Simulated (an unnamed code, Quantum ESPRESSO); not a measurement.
# Bands by layer and vacuum level of monolayer H-MoSe2, part 3 of 6

Aim: the bands that angle-resolved photoemission would see on monolayer H-MoSe2, and the vacuum level.

From the literature, measured:
- Band energy, valence band maximum at K above valence band at Gamma: 0.4 eV (constant-current scanning tunnelling spectroscopy; MBE-grown monolayer on graphite; 77 K; K-point edge taken as mid-point of the transition from TMD to graphite states; MoSe2 spectrum not shown in the passage). “Visualizing band offsets and edge states in bilayer–monolayer transition metal dichalcogenides lateral heterojunction”, 2016, pmc:4735610.
- Band energy, valence band maximum at K relative to Fermi level: -1.53 eV (ARPES, 70 eV photons; MBE-grown monolayer, no potassium doping; 40 K; Relative to Fermi level, which depends on doping and substrate; only differences between band energies compare with an ideal-crystal calculation). “Direct observation of the transition from indirect to direct bandgap in atomically thin epitaxial MoSe2”, 2014, arxiv:1401.3386.
- Work function, local work function difference between wire and hole regions (not absolute): 0.16 eV (field emission resonance spectroscopy with STM; MBE-grown islands on hBN nanomesh on Ru(0001); 77 K; Work function difference approximated from first field emission resonance peak; modulation imposed by underlying hBN/Ru moiré, not an absolute work function). “Band gap renormalization and work function tuning in MoSe2/hBN/Ru(0001) heterostructures”, 2016, arxiv:1609.01777.

The unnamed code and Quantum ESPRESSO 7.5; DFT, LDA, plane-wave PAW, default files, scalar-relativistic (the session's first sound run).

So far, gap on the k-mesh (eV): step 2 (the crystal that the slab is cut from) 0.851.

### Step 4. Bands by layer (continued)

Sums over each group's atoms; a table of it gives point samples, which can step over narrow peaks. Table of DOS of the group by E, zero at the valence-band maximum; values in states/eV:

```tsv
E (eV)	layer 2: Mo 4d	layer 1: Se 4p	layer 3: Se 4p	layer 1: Se 4s	layer 3: Se 4s	layer 2: Mo 5s
-16	0	0	0	0	0	0
-15	0	0	0	7.6e-5	7.6e-5	9.8e-5
-14	0.00881	0.0119	0.0119	0.198	0.198	0.164
-13	0.164	0.0474	0.0474	0.892	0.892	0.106
-12	0.0219	8.4e-4	8.4e-4	0.0700	0.0700	4.5e-4
-11	0	0	0	0	0	0
-10	0	0	0	0	0	0
-9	0	0	0	0	0	0
-8	0	0	0	0	0	0
-7	0	0	0	0	0	0
-6	0.101	0.194	0.194	0.00657	0.00657	0.0417
-5	1.09	1.12	1.12	0.0354	0.0354	0.0651
-4	0.929	0.941	0.941	0.0986	0.0986	0.103
-3	1.14	0.846	0.846	0.0236	0.0236	0.0167
-2	0.854	0.875	0.875	0.0496	0.0496	0.00339
-1	0.969	0.765	0.765	0.0129	0.0129	0.0200
0	0.305	0.0529	0.0529	1.4e-4	1.4e-4	0.00423
1	0	0	0	0	0	0
2	2.00	0.443	0.443	0.0140	0.0140	0.0307
3	1.28	0.540	0.540	0.0321	0.0321	0.0164
4	0.831	0.517	0.517	0.0205	0.0205	0
5	0.0494	0.0208	0.0208	0.00982	0.00982	0.0247
6	0.0455	0.0262	0.0262	0.0120	0.0120	0.271
```

This run's widths, added to any smearing of the DOS itself: Gaussian 0.6 eV, Lorentzian 0.1 eV. The intensity by binding energy, zero at the valence-band maximum; values in % of the maximum within 13 eV:

```tsv
binding energy (eV)	21.2 eV	100 eV	400 eV	1486.7 eV	5414.7 eV
-1	1.19	0.426	1.20	0.868	0.329
0	31.4	8.75	31.6	20.8	6.70
1	91.7	34.0	91.3	67.6	26.0
2	89.4	38.8	89.7	70.5	29.8
3	85.2	35.1	85.1	65.6	26.9
4	70.0	35.5	72.7	59.9	28.4
5	79.9	36.2	79.7	64.3	27.9
6	17.8	9.21	17.9	15.3	7.25
7	0.878	0.477	0.939	0.785	0.387
8	0.396	0.276	0.482	0.416	0.237
9	0.242	0.264	0.378	0.349	0.241
10	0.167	0.371	0.426	0.429	0.355
11	0.123	0.880	0.847	0.922	0.869
12	-	28.8	25.9	29.0	28.7
13	-	75.2	64.1	74.4	75.4
14	-	18.5	14.6	18.0	19.1
15	-	1.96	1.58	1.93	2.04
16	-	0.298	0.276	0.309	0.298
```

Maxima picked by a test of local sharpness, so broad peaks and shoulders can be missing; peaks within 0.45 eV of a curve's cut are left out. Valence peaks, by row:

```tsv
photon energy (eV)	binding energy (eV)	height (% of the maximum within 13 eV)	main shell	its share (%)
21.2	5.113	83.42	Se 4p	51.44
21.2	3.713	82.14	Se 4p	51.27
21.2	3.113	87.02	Mo 4d	53.46
21.2	1.663	95.54	Mo 4d	54.01
21.2	0.7126	100	Mo 4d	67.96
100	12.61	100	Se 4s	96.2
100	5.113	37.97	Se 4p	77.24
100	3.763	41.75	Se 4p	68.68
100	1.763	40.49	Se 4p	74.11
400	12.56	88.28	Se 4s	79.42
400	5.113	83.24	Mo 4d	49.56
400	3.713	85.24	Mo 4d	47.8
400	3.113	87.15	Mo 4d	54.43
400	1.663	95.49	Mo 4d	55.1
400	0.7126	100	Mo 4d	69.29
1487	12.61	100	Se 4s	89.06
1487	5.113	67.3	Se 4p	62.35
1487	3.713	70.37	Se 4p	58.52
1487	3.213	68.84	Se 4p	59.08
1487	1.713	74.41	Se 4p	57.75
1487	0.7626	70.64	Mo 4d	52.49
5415	12.61	100	Se 4s	96.76
5415	5.113	29.32	Se 4p	73.76
5415	3.763	33.43	Se 4p	63.26
5415	1.763	31.1	Se 4p	71.16
```

From the valence-band maximum. The planar mean, electrostatic potential by z:

```tsv
z (Å)	planar mean, electrostatic potential (eV)
0	5.52
1	5.52
2	5.52
3	5.52
4	5.52
5	5.49
6	4.77
7	-3.85
8	-5.58
9	-17.3
10	-5.93
11	-4.69
12	4.03
13	5.45
14	5.52
15	5.52
16	5.52
17	5.52
18	5.52
```

Shapes are the site's partial DOS without matrix elements, which overweights lines from ligand s bands. Intensity against emission energy less the core level's binding energy, zero at the valence-band maximum; read off at these points; values in % of the unpolarised maximum:

```tsv
emission energy less the core level's binding energy (eV)	Se K-beta valence	Se K-beta valence, E along x	Se K-beta valence, E along y	Se K-beta valence, E along z	Se L3-N1	Mo L-beta2
-16.00	2.12	2.15	2.15	2.06	4.42	2.17
-15.50	2.43	2.48	2.48	2.32	6.67	2.66
-15.00	2.86	2.95	2.95	2.67	11.5	3.42
-14.50	3.44	3.60	3.60	3.12	21.7	4.67
-14.00	4.16	4.42	4.42	3.64	36.7	6.78
-13.50	4.91	5.27	5.27	4.19	61.3	10.2
-13.00	5.44	5.81	5.81	4.69	89.4	14.4
-12.50	5.53	5.81	5.81	4.99	96.6	16.2
-12.00	5.36	5.53	5.53	5.03	53.2	13.0
-11.50	5.31	5.41	5.41	5.09	22.8	8.96
-11.00	5.53	5.62	5.62	5.36	11.8	6.72
-10.50	6.04	6.13	6.13	5.86	7.19	5.78
-10.00	6.83	6.94	6.94	6.61	4.86	5.54
-9.50	7.93	8.09	8.09	7.63	3.54	5.77
-9.00	9.45	9.69	9.69	8.99	2.72	6.38
-8.50	11.6	11.9	11.9	10.8	2.20	7.42
-8.00	14.6	15.2	15.2	13.4	1.86	9.03
-7.50	19.1	20.1	20.1	17.0	1.66	11.6
-7.00	25.9	27.6	27.6	22.5	1.60	15.7
-6.50	36.5	39.3	39.3	30.8	1.77	22.8
-6.00	51.3	55.4	55.4	43.1	2.43	34.7
-5.50	67.6	72.1	72.1	58.7	3.47	50.2
-5.00	79.7	82.3	82.3	74.5	4.10	61.4
-4.50	86.8	85.2	85.2	90.1	4.62	66.5
-4.00	93.5	87.4	87.4	106	7.01	74.8
-3.50	98.7	90.9	90.9	114	6.87	84.0
-3.09	100.0	92.4	92.4	115	5.14	89.6
-3.00	100.0	92.4	92.4	115	4.82	90.6
-2.50	99.5	90.9	90.9	117	4.02	94.2
-2.09	98.8	88.9	88.9	119	4.39	97.1
-2.00	98.5	88.3	88.3	119	4.41	97.7
-1.50	93.6	83.7	83.7	113	3.68	99.9
-1.00	82.7	74.8	74.8	98.6	2.66	98.8
-0.50	66.8	61.6	61.6	77.3	1.84	88.3
0.00	49.3	46.2	46.2	55.5	1.07	64.1
0.50	34.7	32.7	32.7	38.8	0.694	40.5
1.00	24.8	23.3	23.3	27.7	0.519	25.9
```

Sums over each group's atoms; left-over states aren't shared out by site. Site centres, by row:

```tsv
group	element	shell	occupied states	centre of occupied part (eV)	centre up to the window's top (eV)
layer 1	Se	4s	1.796	-11.96	-11.04
layer 1	Se	4p	4.151	-3.146	-1.433
layer 2	Mo	5s	0.5071	-9.184	-4.333
layer 2	Mo	4d	5.323	-3.148	-0.4424
layer 3	Se	4s	1.796	-11.96	-11.04
layer 3	Se	4p	4.151	-3.146	-1.433
```

Recipe: projected DOS times atomic cross section and asymmetry factor (linear light, 54.7° from the polarisation), occupied states only, Fermi edge at 300 K, a Lorentzian width of 0.1 eV growing by 0 eV per eV of binding energy, and a resolution of 0.6 eV. Each atom is damped by exp[−depth/(λ cos θ)], θ = 75° from the normal, λ from the universal curve. Curves are cut 10 eV under the photon energy, above any shell that the free atom's threshold puts out of reach, or at the lower edge of the window: 11.2 eV at 21.2 eV, 16.4 eV at 100 eV, 16.4 eV at 400 eV, 16.4 eV at 1486.7 eV and 16.4 eV at 5414.7 eV. A star in tables and legends marks shells that hold the states left over by the projection (0.9 % of the filled ones), a stand-in for orbitals that the files don't project on. Matrix elements of the solid and inelastic losses aren't modelled, nor non-dipole terms, which matter above 3 keV.

How the area divides among the shells (%):

```tsv
shell	21.2 eV	100 eV	400 eV	1486.7 eV	5414.7 eV
Se 4s	0.0	44.7	18.7	27.7	51.5
Se 4p	44.6	42.7	33.2	41.0	36.1
Mo 5s	0.0	0.8	0.5	0.7	1.6
Mo 4d	55.3	11.8	47.6	30.4	10.6
```

Regions along c: top from 10.4 to 14.8 Å, middle from 8.5 to 9.7 Å.

States with weight above 0.08 nearest the zero at K of the zone, within the window kept, -6.0 to 4.4 eV (levels that the program groups as degenerate share a row):

```tsv
E (eV)	weight, total	weight, top	weight, middle
-5.41	1.00	0.24	0.18
-4.82	1.00	0.32	0.07
-4.24	1.00	0.29	0.18
-3.44	1.00	0.23	0.38
-3.15	1.00	0.39	0.04
-2.25	1.00	0.26	0.23
0.00	1.00	0.09	0.70
1.76	1.00	0.04	0.62
2.54	1.00	0.24	0.37
3.39	1.00	0.12	0.62
```

States with weight above 0.08 nearest the zero at Γ of the zone, within the window kept, -6.0 to 4.4 eV (levels that the program groups as degenerate share a row):

```tsv
E (eV)	weight, total	weight, top	weight, middle
-5.73	1.00	0.20	0.41
-2.13	2.00	0.17	1.24
-2.10	1.00	0.32	0.08
-1.05	2.00	0.28	0.74
-0.50	1.00	0.18	0.33
3.18	2.00	0.56	0.43
3.44	2.00	0.64	0.52
```

States with weight above 0.08 nearest the zero at M of the zone, within the window kept, -6.0 to 4.4 eV (levels that the program groups as degenerate share a row):

```tsv
E (eV)	weight, total	weight, top	weight, middle
-5.13	1.00	0.34	0.09
-4.01	1.00	0.20	0.43
-2.82	1.00	0.18	0.28
-2.06	1.00	0.30	0.17
-0.76	1.00	0.15	0.43
-0.46	1.00	0.33	0.12
2.21	1.00	0.03	0.84
2.56	1.00	0.10	0.58
3.71	1.00	0.20	0.31
4.35	1.00	0.26	0.34
```

The largest force component on a free atom is 0.129 eV/Å. The relaxation held a dispersion term that this run leaves out, so the two needn't agree; the term doesn't enter the levels.

Measured cost of this study's runs, whether or not they are used above (MoSe2, 3 atoms), on shared hosts:

| program | run | level | k-mesh | cutoff | dense mesh | hardware | wall time |
| --- | --- | --- | --- | --- | --- | --- | --- |
| unnamed code | SCF, fields at the nuclei and DOS | LDA | 10×10×10 | 420 eV | 14×14×14 | 4 threads of Arm Neoverse V2 | 14 s |
| unnamed code | cell relaxation | LDA+D3(BJ) | 6×6×1 | 420 eV | – | 4 threads of Arm Neoverse V2 | 3.9 s |
| unnamed code | SCF, states at listed k-points, fields at the nuclei and DOS | LDA | 12×12×1 | 420 eV | – | 4 threads of Arm Neoverse V2 | 6.9 s |

Each time is that of one step. Some steps read the files of earlier runs, which need not all be listed here.

(Continued in part 4 of 6.)

[Logs are printed without paths, hosts, clocks, repeated set-up lines and the standing remarks that a program may print on its own settings, such as how far it seeks lower states.]

[Hosts, paths, dates, database ids (printed as entryN), source tags and the programs' standing remarks are cut or masked in the printed files.]

[Maps of the electrostatic potential energy from the unnamed code leave out the sawtooth potential of an applied field or a dipole correction, so their vacuum need not be flat; work functions include it.]
